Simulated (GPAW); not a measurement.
Planning a run of GPAW 26.7.0 on BeTe (F-43m). The input:

```python
import json
import numpy as np
from gpaw.mpi import world
from gpaw.response.g0w0 import G0W0

gw = G0W0('full.gpw',
    filename='gw',
    kpts=[0, 12],
    bands=(2, 6),
    ecut=175,
    nbands=223,
    integrate_gamma='WS',
    ppa=True)
gw.calculate()
res = {mode: {k: v for k, v in r.items() if k != 'sigma_eskwn'}
       for mode, r in gw.all_results.items()}

if world.rank == 0:
    with open('result.json', 'w') as f:
        json.dump(res, f, default=lambda x: x.tolist())
```

The database entry behind the starting cell differs from later determinations by our own check (an axis about 1.5 % short against later determinations), so it need not match the best structure at ambient conditions.

```sh
mpirun -n 8 gpaw python run.py
```

The stored states that it reads are on a 6×6×6 mesh. Symmetry: F-43m, No. 216, cubic system. The conventional cell has a = 5.540 Å, b = 5.540 Å, c = 5.540 Å, α = 90.00°, β = 90.00°, γ = 90.00°. Be has 4 Te at 2.40 Å nearest. Te has 4 Be at 2.40 Å nearest. Farther neighbours and most contacts between anions are not listed.

**Question.** How long will it take on 8 MPI ranks of Intel Xeon Platinum 8488C (Sapphire Rapids), shared host, and how much memory?

It took 2.6 min; on shared hardware allow 79 s to 5.2 min. Peak host memory was 2.4 GiB.

The screening grows as filled bands × empty bands × pairs of k points, times the square of the screening basis for the matrix.

[Paths, hosts, dates, memory and timing lines, banners, echoed tables and standing remarks are left out of the program output.]

[Logs are printed without paths, hosts, clocks, repeated set-up lines and the standing remarks that a program may print on its own settings, such as how far it seeks lower states.]

[Runs of the session that timed out or met a known fault of the program may be left out.]

[Hosts, paths, dates, database ids (printed as entryN), source tags and the programs' standing remarks are cut or masked in the printed files.]
